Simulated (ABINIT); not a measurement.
# Beyond one shot: SnS2 (Berndtite-2T)

Aim: iterate the self-energy on SnS2 (Berndtite-2T) and follow the gap from cycle to cycle.

Method: PBE and many-body steps on it, plane waves, in ABINIT 10.8.3.

This is a report of a sequence of runs, with most program output left out.

The database entry behind the starting cell differs from later determinations by our own check (c about 0.5 % short), so it need not match the best structure at ambient conditions.

## Step 1: The structure

The structure is trigonal, space group P-3m1 (No. 164). The conventional cell has a = 3.639 Å, b = 3.639 Å, c = 5.868 Å, α = 90.00°, β = 90.00°, γ = 120.00°. Nearest to Sn lie 6 S at 2.56 Å. Nearest to S lie 3 Sn at 2.56 Å. Farther neighbours and most contacts between anions are not listed.

The cell and positions come from the Crystallography Open Database and are kept as given unless a step says otherwise.

## Step 2: Empty states on the mesh, 3×3×2 mesh, 138 bands

This step: ABINIT 10.8.3; DFT, PBE, plane waves, norm-conserving pseudopotentials.

The sums over transitions need many empty states on a uniform mesh; this step solves for them.

run.abi reads:

```
acell 3*1.0 Angstrom
rprim 
  3.639000000016 -0.000000000004 0.000000000000
  -1.819500000005 3.151466444388 0.000000000000
  0.000000000000 0.000000000000 5.868000000000
ntypat 2
znucl 50 16
natom 3
typat 1 2 2
xred 
  0.000000000000 0.000000000000 0.000000000000
  0.333333333333 0.666666666667 0.250000000000
  0.666666666667 0.333333333333 0.750000000000
pp_dirpath "pseudos"
pseudos "Sn.upf, S.upf"
ecut 38
ngkpt 3 3 2
nshiftk 1
shiftk 0 0 0
kptopt 1
chksymbreak 0
iscf -2
irdden 1
istwfk *1
nband 138
nbdbuf 12
tolwfr 1e-09
nstep 60
prtvol 0
indata_prefix "in"
outdata_prefix "out"
tmpdata_prefix "tmp"
```

The run is started by

```console
> OMP_NUM_THREADS=1 mpirun -n 4 abinit run.abi > log
```

Wall time 41 s (4 MPI ranks of Arm Neoverse V1, shared host); peak memory 0.35 GiB; 2.7 min of CPU time.

Numbers from this step:

```yaml
gap: 1.903 eV
k_of_the_valence_top: 0, 0, 0
k_of_the_conduction_bottom: 0.3333, 0, 0.5
least_direct_gap: 1.967 eV
k_points_computed: 6
lowest_point_of_the_top_converged_band_above_the_valence_top: 70.2979 eV
```

On this mesh the gap is 1.903 eV.

The density comes from a self-consistent run that is not shown.

## Step 3: Screening, 3×3×2 mesh, 126 bands, screening to 136.1 eV

The RPA dielectric matrix is built and inverted for each q.

This step: RPA screening on PBE, plane waves, norm-conserving pseudopotentials.

run.abi, as its differences from that of step 2:

```diff
@@ -21,10 +21,11 @@
 chksymbreak 0
-iscf -2
-irdden 1
 istwfk *1
-nband 138
-nbdbuf 12
-tolwfr 1e-09
-nstep 60
-prtvol 0
+occopt 1
+irdwfk 1
+optdriver 3
+nband 126
+ecuteps 5
+inclvkb 2
+awtr 1
+symchi 1
 indata_prefix "in"
```

Wall time 27 s (4 MPI ranks); peak memory 0.84 GiB; 1.8 min of CPU time.

This step gave:

* ε∞ with local fields, on this mesh, along the program's q direction: 11.03
* the same without local fields: 12.84
* plasma frequency: 26.39 eV
* plane waves in the screening matrix: 245

Local fields lower ε∞ by 14 %. On a Γ-centred mesh this coarse the value itself is usually too large, while a short band sum pulls it down.

## Step 4: G0W0

The self-energy is evaluated for the states that the input lists, and the levels follow from it, in one-shot runs by the linearised quasiparticle equation.

This step: G0W0 on PBE, plane waves, norm-conserving pseudopotentials.

run.abi, as its differences from that of step 3:

```diff
@@ -24,8 +24,17 @@
 irdwfk 1
-optdriver 3
+optdriver 4
 nband 126
+gwcalctyp 0
+ecutsigx 38
+symsigma 1
+nkptgw 2
+kptgw 
+  0.0000000000 0.0000000000 0.0000000000
+  0.3333333333 0.0000000000 0.5000000000
+bdgw 
+  15 19
+  16 19
 ecuteps 5
-inclvkb 2
-awtr 1
-symchi 1
+irdscr 1
+ppmodel 1
 indata_prefix "in"
```

The job ended after 11 s (4 MPI ranks; peak memory 0.75 GiB).

Numbers from this step:

* G0W0 gap on the points computed: 2.796 eV
* starting gap on the mesh: 1.903 eV
* k of the valence top: 0, 0, 0
* k of the conduction bottom: 0.3333, 0, 0.5
* Z at the valence top: 0.772
* Z at the conduction bottom: 0.796
* least direct G0W0 gap on the computed points: 2.882 eV

The gap on the mesh goes from 1.90 eV to 2.80 eV, a correction of +0.89 eV.

## Step 5: QSGW, cycle 1

This step: QSGW on PBE, plane waves, norm-conserving pseudopotentials.

run.abi, as its differences from that of step 4:

```diff
@@ -26,12 +26,20 @@
 nband 126
-gwcalctyp 0
+gwcalctyp 28
 ecutsigx 38
-symsigma 1
-nkptgw 2
+symsigma 0
+nkptgw 6
 kptgw 
   0.0000000000 0.0000000000 0.0000000000
+  0.3333333333 0.0000000000 0.0000000000
+  0.3333333333 0.3333333333 0.0000000000
+  0.0000000000 0.0000000000 0.5000000000
   0.3333333333 0.0000000000 0.5000000000
+  0.3333333333 0.3333333333 0.5000000000
 bdgw 
-  15 19
-  16 19
+  12 31
+  12 31
+  12 31
+  12 31
+  12 31
+  12 31
 ecuteps 5
@@ -39,2 +47,3 @@
 ppmodel 1
+rhoqpmix 0.3
 indata_prefix "in"
```

Elapsed: 89 s, on 4 MPI ranks; peak memory 1.3 GiB.

This step gave:

```yaml
quasiparticle_gap_on_the_mesh: 3.039 eV
gap_of_the_density_functional_on_the_mesh: 1.903 eV
k_of_the_valence_top: 0, 0, 0
k_of_the_conduction_bottom: 0.3333, 0, 0.5
z_at_the_valence_top: 1
z_at_the_conduction_bottom: 1
least_direct_quasiparticle_gap_on_the_computed_points: 3.110 eV
```

Against G0W0 in ABINIT (3×3×2 mesh, 126 bands, screening to 136.1 eV, Godby-Needs plasmon pole), the gap moves by +0.243 eV.

## Step 6: Screening, 3×3×2 mesh, 126 bands, screening to 136.1 eV

This step: RPA screening on PBE, plane waves, norm-conserving pseudopotentials.

run.abi reads:

```
acell 3*1.0 Angstrom
rprim 
  3.639000000016 -0.000000000004 0.000000000000
  -1.819500000005 3.151466444388 0.000000000000
  0.000000000000 0.000000000000 5.868000000000
ntypat 2
znucl 50 16
natom 3
typat 1 2 2
xred 
  0.000000000000 0.000000000000 0.000000000000
  0.333333333333 0.666666666667 0.250000000000
  0.666666666667 0.333333333333 0.750000000000
pp_dirpath "pseudos"
pseudos "Sn.upf, S.upf"
ecut 38
ngkpt 3 3 2
nshiftk 1
shiftk 0 0 0
kptopt 1
chksymbreak 0
istwfk *1
occopt 1
irdwfk 1
optdriver 3
nband 126
ecuteps 5
inclvkb 2
awtr 1
symchi 1
gwcalctyp 28
mbpt_sciss 1.208 eV
nqptdm 1
qptdm 
  0 0 0
indata_prefix "in"
outdata_prefix "out"
tmpdata_prefix "tmp"
```

Run time: 11 s. Hardware: 4 MPI ranks; peak memory 0.8 GiB; 42 s of CPU time.

This step gave:

```yaml
eps_infinity_with_local_fields_on_this_mesh_along_the_program_s_q_direction: 8.850
the_same_without_local_fields: 10.14
plasma_frequency: 26.39 eV
plane_waves_in_the_screening_matrix: 245
```

This screening uses the functional's bands under a rigid shift, the mean opening of the cycle before.

## Step 7: Screening, 3×3×2 mesh, 126 bands, screening to 136.1 eV

This step: RPA screening on PBE from quasiparticle energies and orbitals, plane waves, norm-conserving pseudopotentials.

run.abi, as its differences from that of step 6:

```diff
@@ -30,7 +30,11 @@
 symchi 1
+irdqps 1
 gwcalctyp 28
-mbpt_sciss 1.208 eV
-nqptdm 1
+nqptdm 5
 qptdm 
-  0 0 0
+  0.3333333333 0.0000000000 0.0000000000
+  0.3333333333 0.3333333333 0.0000000000
+  0.0000000000 0.0000000000 0.5000000000
+  0.3333333333 0.0000000000 0.5000000000
+  0.3333333333 0.3333333333 0.5000000000
 indata_prefix "in"
```

mrgscr.stdin reads:

```
2
merged
q0_SCR
out_SCR
1
```

The run is started by

```console
> OMP_NUM_THREADS=1 mpirun -n 4 abinit run.abi > log; mrgscr < mrgscr.stdin
```

Wall time 17 s (4 MPI ranks); peak memory 0.77 GiB; 68 s of CPU time.

Numbers from this step:

* plasma frequency: 26.39 eV
* plane waves in the screening matrix: 245

This screening reads the quasiparticle levels of the cycle before.

## Step 8: QSGW, cycle 2

The corrected levels of the last cycle go back in.

This step: QSGW on PBE, plane waves, norm-conserving pseudopotentials.

run.abi, as its differences from that of step 7:

```diff
@@ -24,12 +24,10 @@
 irdwfk 1
-optdriver 3
+optdriver 4
 nband 126
-ecuteps 5
-inclvkb 2
-awtr 1
-symchi 1
-irdqps 1
 gwcalctyp 28
-nqptdm 5
-qptdm 
+ecutsigx 38
+symsigma 0
+nkptgw 6
+kptgw 
+  0.0000000000 0.0000000000 0.0000000000
   0.3333333333 0.0000000000 0.0000000000
@@ -39,2 +37,14 @@
   0.3333333333 0.3333333333 0.5000000000
+bdgw 
+  12 31
+  12 31
+  12 31
+  12 31
+  12 31
+  12 31
+ecuteps 5
+irdscr 1
+ppmodel 1
+irdqps 1
+rhoqpmix 0.3
 indata_prefix "in"
```

The run is started by

```console
> OMP_NUM_THREADS=1 mpirun -n 4 abinit run.abi > log
```

The job ended after 88 s (4 MPI ranks; peak memory 1.3 GiB).

This step gave:

```
quasiparticle gap on the mesh                         : 3.085 eV
gap of the density functional on the mesh             : 1.903 eV
k of the valence top                                  : 0, 0, 0
k of the conduction bottom                            : 0.3333, 0, 0.5
least direct quasiparticle gap on the computed points : 3.145 eV
```

Against the cycle before, the gap moves by +0.046 eV.

## Step 9: Screening, 3×3×2 mesh, 126 bands, screening to 136.1 eV

This step: RPA screening on PBE, plane waves, norm-conserving pseudopotentials.

run.abi reads:

```
acell 3*1.0 Angstrom
rprim 
  3.639000000016 -0.000000000004 0.000000000000
  -1.819500000005 3.151466444388 0.000000000000
  0.000000000000 0.000000000000 5.868000000000
ntypat 2
znucl 50 16
natom 3
typat 1 2 2
xred 
  0.000000000000 0.000000000000 0.000000000000
  0.333333333333 0.666666666667 0.250000000000
  0.666666666667 0.333333333333 0.750000000000
pp_dirpath "pseudos"
pseudos "Sn.upf, S.upf"
ecut 38
ngkpt 3 3 2
nshiftk 1
shiftk 0 0 0
kptopt 1
chksymbreak 0
istwfk *1
occopt 1
irdwfk 1
optdriver 3
nband 126
ecuteps 5
inclvkb 2
awtr 1
symchi 1
gwcalctyp 28
mbpt_sciss 1.255 eV
nqptdm 1
qptdm 
  0 0 0
indata_prefix "in"
outdata_prefix "out"
tmpdata_prefix "tmp"
```

The job ended after 11 s (4 MPI ranks; peak memory 0.8 GiB; 43 s of CPU time).

This step gave:

| Property | Result |
| --- | --- |
| ε∞ with local fields, on this mesh, along the program's q direction | 8.787 |
| the same without local fields | 10.07 |
| plasma frequency | 26.39 eV |
| plane waves in the screening matrix | 245 |

This screening uses the functional's bands under a rigid shift, the mean opening of the cycle before.

## Step 10: Screening, 3×3×2 mesh, 126 bands, screening to 136.1 eV

This step: RPA screening on PBE from quasiparticle energies and orbitals, plane waves, norm-conserving pseudopotentials.

run.abi, as its differences from that of step 9:

```diff
@@ -30,7 +30,11 @@
 symchi 1
+irdqps 1
 gwcalctyp 28
-mbpt_sciss 1.255 eV
-nqptdm 1
+nqptdm 5
 qptdm 
-  0 0 0
+  0.3333333333 0.0000000000 0.0000000000
+  0.3333333333 0.3333333333 0.0000000000
+  0.0000000000 0.0000000000 0.5000000000
+  0.3333333333 0.0000000000 0.5000000000
+  0.3333333333 0.3333333333 0.5000000000
 indata_prefix "in"
```

mrgscr.stdin is that of step 7.

The run is started by

```console
> OMP_NUM_THREADS=1 mpirun -n 4 abinit run.abi > log; mrgscr < mrgscr.stdin
```

Wall time 17 s (4 MPI ranks); peak memory 0.77 GiB; 68 s of CPU time.

This step gave:

* plasma frequency: 26.39 eV
* plane waves in the screening matrix: 245

This screening reads the quasiparticle levels of the cycle before.

## Step 11: QSGW, cycle 3

This step: QSGW on PBE, plane waves, norm-conserving pseudopotentials.

run.abi, as its differences from that of step 10:

```diff
@@ -24,12 +24,10 @@
 irdwfk 1
-optdriver 3
+optdriver 4
 nband 126
-ecuteps 5
-inclvkb 2
-awtr 1
-symchi 1
-irdqps 1
 gwcalctyp 28
-nqptdm 5
-qptdm 
+ecutsigx 38
+symsigma 0
+nkptgw 6
+kptgw 
+  0.0000000000 0.0000000000 0.0000000000
   0.3333333333 0.0000000000 0.0000000000
@@ -39,2 +37,14 @@
   0.3333333333 0.3333333333 0.5000000000
+bdgw 
+  12 31
+  12 31
+  12 31
+  12 31
+  12 31
+  12 31
+ecuteps 5
+irdscr 1
+ppmodel 1
+irdqps 1
+rhoqpmix 0.3
 indata_prefix "in"
```

The run is started by

```console
> OMP_NUM_THREADS=1 mpirun -n 4 abinit run.abi > log
```

Run time: 88 s. Hardware: 4 MPI ranks; peak memory 1.3 GiB; 5.9 min of CPU time.

Numbers from this step:

| Item | Value |
| --- | --- |
| quasiparticle gap on the mesh | 3.092 eV |
| gap of the density functional on the mesh | 1.903 eV |
| k of the valence top | 0, 0, 0 |
| k of the conduction bottom | 0.3333, 0, 0.5 |
| least direct quasiparticle gap on the computed points | 3.150 eV |

Against the cycle before, the gap moves by +0.007 eV.

## Step 12: Screening, 3×3×2 mesh, 126 bands, screening to 136.1 eV

This step: RPA screening on PBE, plane waves, norm-conserving pseudopotentials.

run.abi reads:

```
acell 3*1.0 Angstrom
rprim 
  3.639000000016 -0.000000000004 0.000000000000
  -1.819500000005 3.151466444388 0.000000000000
  0.000000000000 0.000000000000 5.868000000000
ntypat 2
znucl 50 16
natom 3
typat 1 2 2
xred 
  0.000000000000 0.000000000000 0.000000000000
  0.333333333333 0.666666666667 0.250000000000
  0.666666666667 0.333333333333 0.750000000000
pp_dirpath "pseudos"
pseudos "Sn.upf, S.upf"
ecut 38
ngkpt 3 3 2
nshiftk 1
shiftk 0 0 0
kptopt 1
chksymbreak 0
istwfk *1
occopt 1
irdwfk 1
optdriver 3
nband 126
ecuteps 5
inclvkb 2
awtr 1
symchi 1
gwcalctyp 28
mbpt_sciss 1.262 eV
nqptdm 1
qptdm 
  0 0 0
indata_prefix "in"
outdata_prefix "out"
tmpdata_prefix "tmp"
```

It took 11 s on 4 MPI ranks; peak memory 0.76 GiB.

Numbers from this step:

```yaml
eps_infinity_with_local_fields_on_this_mesh_along_the_program_s_q_direction: 8.777
the_same_without_local_fields: 10.06
plasma_frequency: 26.39 eV
plane_waves_in_the_screening_matrix: 245
```

This screening uses the functional's bands under a rigid shift, the mean opening of the cycle before.

## Step 13: Screening, 3×3×2 mesh, 126 bands, screening to 136.1 eV

This step: RPA screening on PBE from quasiparticle energies and orbitals, plane waves, norm-conserving pseudopotentials.

run.abi, as its differences from that of step 12:

```diff
@@ -30,7 +30,11 @@
 symchi 1
+irdqps 1
 gwcalctyp 28
-mbpt_sciss 1.262 eV
-nqptdm 1
+nqptdm 5
 qptdm 
-  0 0 0
+  0.3333333333 0.0000000000 0.0000000000
+  0.3333333333 0.3333333333 0.0000000000
+  0.0000000000 0.0000000000 0.5000000000
+  0.3333333333 0.0000000000 0.5000000000
+  0.3333333333 0.3333333333 0.5000000000
 indata_prefix "in"
```

mrgscr.stdin is that of step 10.

The run is started by

```console
> OMP_NUM_THREADS=1 mpirun -n 4 abinit run.abi > log; mrgscr < mrgscr.stdin
```

Wall time 17 s (4 MPI ranks); peak memory 0.77 GiB; 68 s of CPU time.

Numbers from this step:

| Quantity | Value |
| --- | --- |
| plasma frequency | 26.39 eV |
| plane waves in the screening matrix | 245 |

This screening reads the quasiparticle levels of the cycle before.

## Step 14: QSGW, cycle 4

This step: QSGW on PBE, plane waves, norm-conserving pseudopotentials.

run.abi, as its differences from that of step 13:

```diff
@@ -24,12 +24,10 @@
 irdwfk 1
-optdriver 3
+optdriver 4
 nband 126
-ecuteps 5
-inclvkb 2
-awtr 1
-symchi 1
-irdqps 1
 gwcalctyp 28
-nqptdm 5
-qptdm 
+ecutsigx 38
+symsigma 0
+nkptgw 6
+kptgw 
+  0.0000000000 0.0000000000 0.0000000000
   0.3333333333 0.0000000000 0.0000000000
@@ -39,2 +37,14 @@
   0.3333333333 0.3333333333 0.5000000000
+bdgw 
+  12 31
+  12 31
+  12 31
+  12 31
+  12 31
+  12 31
+ecuteps 5
+irdscr 1
+ppmodel 1
+irdqps 1
+rhoqpmix 0.3
 indata_prefix "in"
```

The run is started by

```console
> OMP_NUM_THREADS=1 mpirun -n 4 abinit run.abi > log
```

Elapsed: 91 s, on 4 MPI ranks; peak memory 1.3 GiB.

Numbers from this step:

```yaml
quasiparticle_gap_on_the_mesh: 3.085 eV
gap_of_the_density_functional_on_the_mesh: 1.903 eV
k_of_the_valence_top: 0, 0, 0
k_of_the_conduction_bottom: 0.3333, 0, 0.5
least_direct_quasiparticle_gap_on_the_computed_points: 3.143 eV
```

Against the cycle before, the gap moves by −0.007 eV.

## Step 15: Screening, 3×3×2 mesh, 126 bands, screening to 136.1 eV

This step: RPA screening on PBE, plane waves, norm-conserving pseudopotentials.

run.abi reads:

```
acell 3*1.0 Angstrom
rprim 
  3.639000000016 -0.000000000004 0.000000000000
  -1.819500000005 3.151466444388 0.000000000000
  0.000000000000 0.000000000000 5.868000000000
ntypat 2
znucl 50 16
natom 3
typat 1 2 2
xred 
  0.000000000000 0.000000000000 0.000000000000
  0.333333333333 0.666666666667 0.250000000000
  0.666666666667 0.333333333333 0.750000000000
pp_dirpath "pseudos"
pseudos "Sn.upf, S.upf"
ecut 38
ngkpt 3 3 2
nshiftk 1
shiftk 0 0 0
kptopt 1
chksymbreak 0
istwfk *1
occopt 1
irdwfk 1
optdriver 3
nband 126
ecuteps 5
inclvkb 2
awtr 1
symchi 1
gwcalctyp 28
mbpt_sciss 1.251 eV
nqptdm 1
qptdm 
  0 0 0
indata_prefix "in"
outdata_prefix "out"
tmpdata_prefix "tmp"
```

The job ended after 11 s (4 MPI ranks; peak memory 0.8 GiB; 42 s of CPU time).

Numbers from this step:

- ε∞ with local fields, on this mesh, along the program's q direction: 8.792
- the same without local fields: 10.07
- plasma frequency: 26.39 eV
- plane waves in the screening matrix: 245

This screening uses the functional's bands under a rigid shift, the mean opening of the cycle before.

## Step 16: Screening, 3×3×2 mesh, 126 bands, screening to 136.1 eV

This step: RPA screening on PBE from quasiparticle energies and orbitals, plane waves, norm-conserving pseudopotentials.

run.abi, as its differences from that of step 15:

```diff
@@ -30,7 +30,11 @@
 symchi 1
+irdqps 1
 gwcalctyp 28
-mbpt_sciss 1.251 eV
-nqptdm 1
+nqptdm 5
 qptdm 
-  0 0 0
+  0.3333333333 0.0000000000 0.0000000000
+  0.3333333333 0.3333333333 0.0000000000
+  0.0000000000 0.0000000000 0.5000000000
+  0.3333333333 0.0000000000 0.5000000000
+  0.3333333333 0.3333333333 0.5000000000
 indata_prefix "in"
```

mrgscr.stdin is that of step 13.

The run is started by

```console
> OMP_NUM_THREADS=1 mpirun -n 4 abinit run.abi > log; mrgscr < mrgscr.stdin
```

It took 16 s on 4 MPI ranks; peak memory 0.77 GiB; 66 s of CPU time.

This step gave:

| Quantity | Value |
| --- | --- |
| plasma frequency | 26.39 eV |
| plane waves in the screening matrix | 245 |

This screening reads the quasiparticle levels of the cycle before.

## Step 17: QSGW, cycle 5

This step: QSGW on PBE, plane waves, norm-conserving pseudopotentials.

run.abi, as its differences from that of step 16:

```diff
@@ -24,12 +24,10 @@
 irdwfk 1
-optdriver 3
+optdriver 4
 nband 126
-ecuteps 5
-inclvkb 2
-awtr 1
-symchi 1
-irdqps 1
 gwcalctyp 28
-nqptdm 5
-qptdm 
+ecutsigx 38
+symsigma 0
+nkptgw 6
+kptgw 
+  0.0000000000 0.0000000000 0.0000000000
   0.3333333333 0.0000000000 0.0000000000
@@ -39,2 +37,14 @@
   0.3333333333 0.3333333333 0.5000000000
+bdgw 
+  12 31
+  12 31
+  12 31
+  12 31
+  12 31
+  12 31
+ecuteps 5
+irdscr 1
+ppmodel 1
+irdqps 1
+rhoqpmix 0.3
 indata_prefix "in"
```

The run is started by

```console
> OMP_NUM_THREADS=1 mpirun -n 4 abinit run.abi > log
```

Wall time 88 s (4 MPI ranks); peak memory 1.3 GiB; 5.8 min of CPU time.

This step gave:

```
quasiparticle gap on the mesh                         : 3.084 eV
gap of the density functional on the mesh             : 1.903 eV
k of the valence top                                  : 0, 0, 0
k of the conduction bottom                            : 0.3333, 0, 0.5
least direct quasiparticle gap on the computed points : 3.148 eV
```

Against the cycle before, the gap moves by −0.001 eV.

## Step 18: Side by side

Times are wall times on 4 MPI ranks of Arm Neoverse V1, shared host, good to a factor of about two. A run's time includes the screening step that it read.

```csv
run,mesh,bands,screening cutoff (eV),DFT gap (eV),gap on the mesh (eV),direct (eV),ε∞ used,time
G0W0,3×3×2,126,136.1,1.903,2.796,2.882,11.03,38 s
"QSGW, cycle 1",3×3×2,126,136.1,1.903,3.039,3.110,11.03,1.9 min
"QSGW, cycle 2",3×3×2,126,136.1,1.903,3.085,3.145,8.85,1.9 min
"QSGW, cycle 3",3×3×2,126,136.1,1.903,3.092,3.150,8.79,1.9 min
"QSGW, cycle 4",3×3×2,126,136.1,1.903,3.085,3.143,8.78,2 min
"QSGW, cycle 5",3×3×2,126,136.1,1.903,3.084,3.148,8.79,1.9 min
```

## Step 19: What came out

| Quantity | Value |
| --- | --- |
| G0W0 | 2.796 eV |
| QSGW, cycle 1 | 3.039 eV |
| QSGW, cycle 2 | 3.085 eV |
| QSGW, cycle 3 | 3.092 eV |
| QSGW, cycle 4 | 3.085 eV |
| QSGW, cycle 5 | 3.084 eV |
| known limits | not at the basis limit; no spin-orbit coupling; coarse k mesh |

Only the bands that the input lists are updated; the others, empty or deep, keep the functional's energies or take a rigid shift. QSGW ends at 3.08 eV, +0.29 eV from G0W0, after 5 cycles that took 9.3 min beside the first screening; the last moved the gap by 0.001 eV. Bands and cutoff are finite, so the gap is not at the basis limit. The miss can reach some tenths of an eV and take either sign; the mesh is an error of its own. A denser mesh or path gives a starting gap of 1.42 eV: the GW mesh misses a band edge, so its gaps are not the fundamental one. The 3×3×2 mesh is coarse for this cell, which bears on the long-range parts of exchange and screening. In the updated screening the q = 0 part is built from Kohn-Sham bands under a rigid shift, the other q from the quasiparticle levels. The many-body steps are scalar-relativistic: spin-orbit coupling is not in them.

[Paths, hosts, dates, memory and timing lines, banners, echoed tables and standing remarks are left out of the program output.]

[Logs are printed without paths, hosts, clocks, repeated set-up lines and the standing remarks that a program may print on its own settings, such as how far it seeks lower states.]

[Runs of the session that timed out or met a known fault of the program may be left out.]

[Hosts, paths, dates, database ids (printed as entryN), source tags and the programs' standing remarks are cut or masked in the printed files.]

[G0W0 gaps are taken among the corrected bands and points alone; a level outside them can change the order at an edge.]

[Where the unnamed code stands beside ABINIT at settings called matched, ABINIT's density can come from a denser mesh and the files from another edition; pairs whose starting gaps differed by over 0.03 eV were left out, so agreement reads better than it is.]
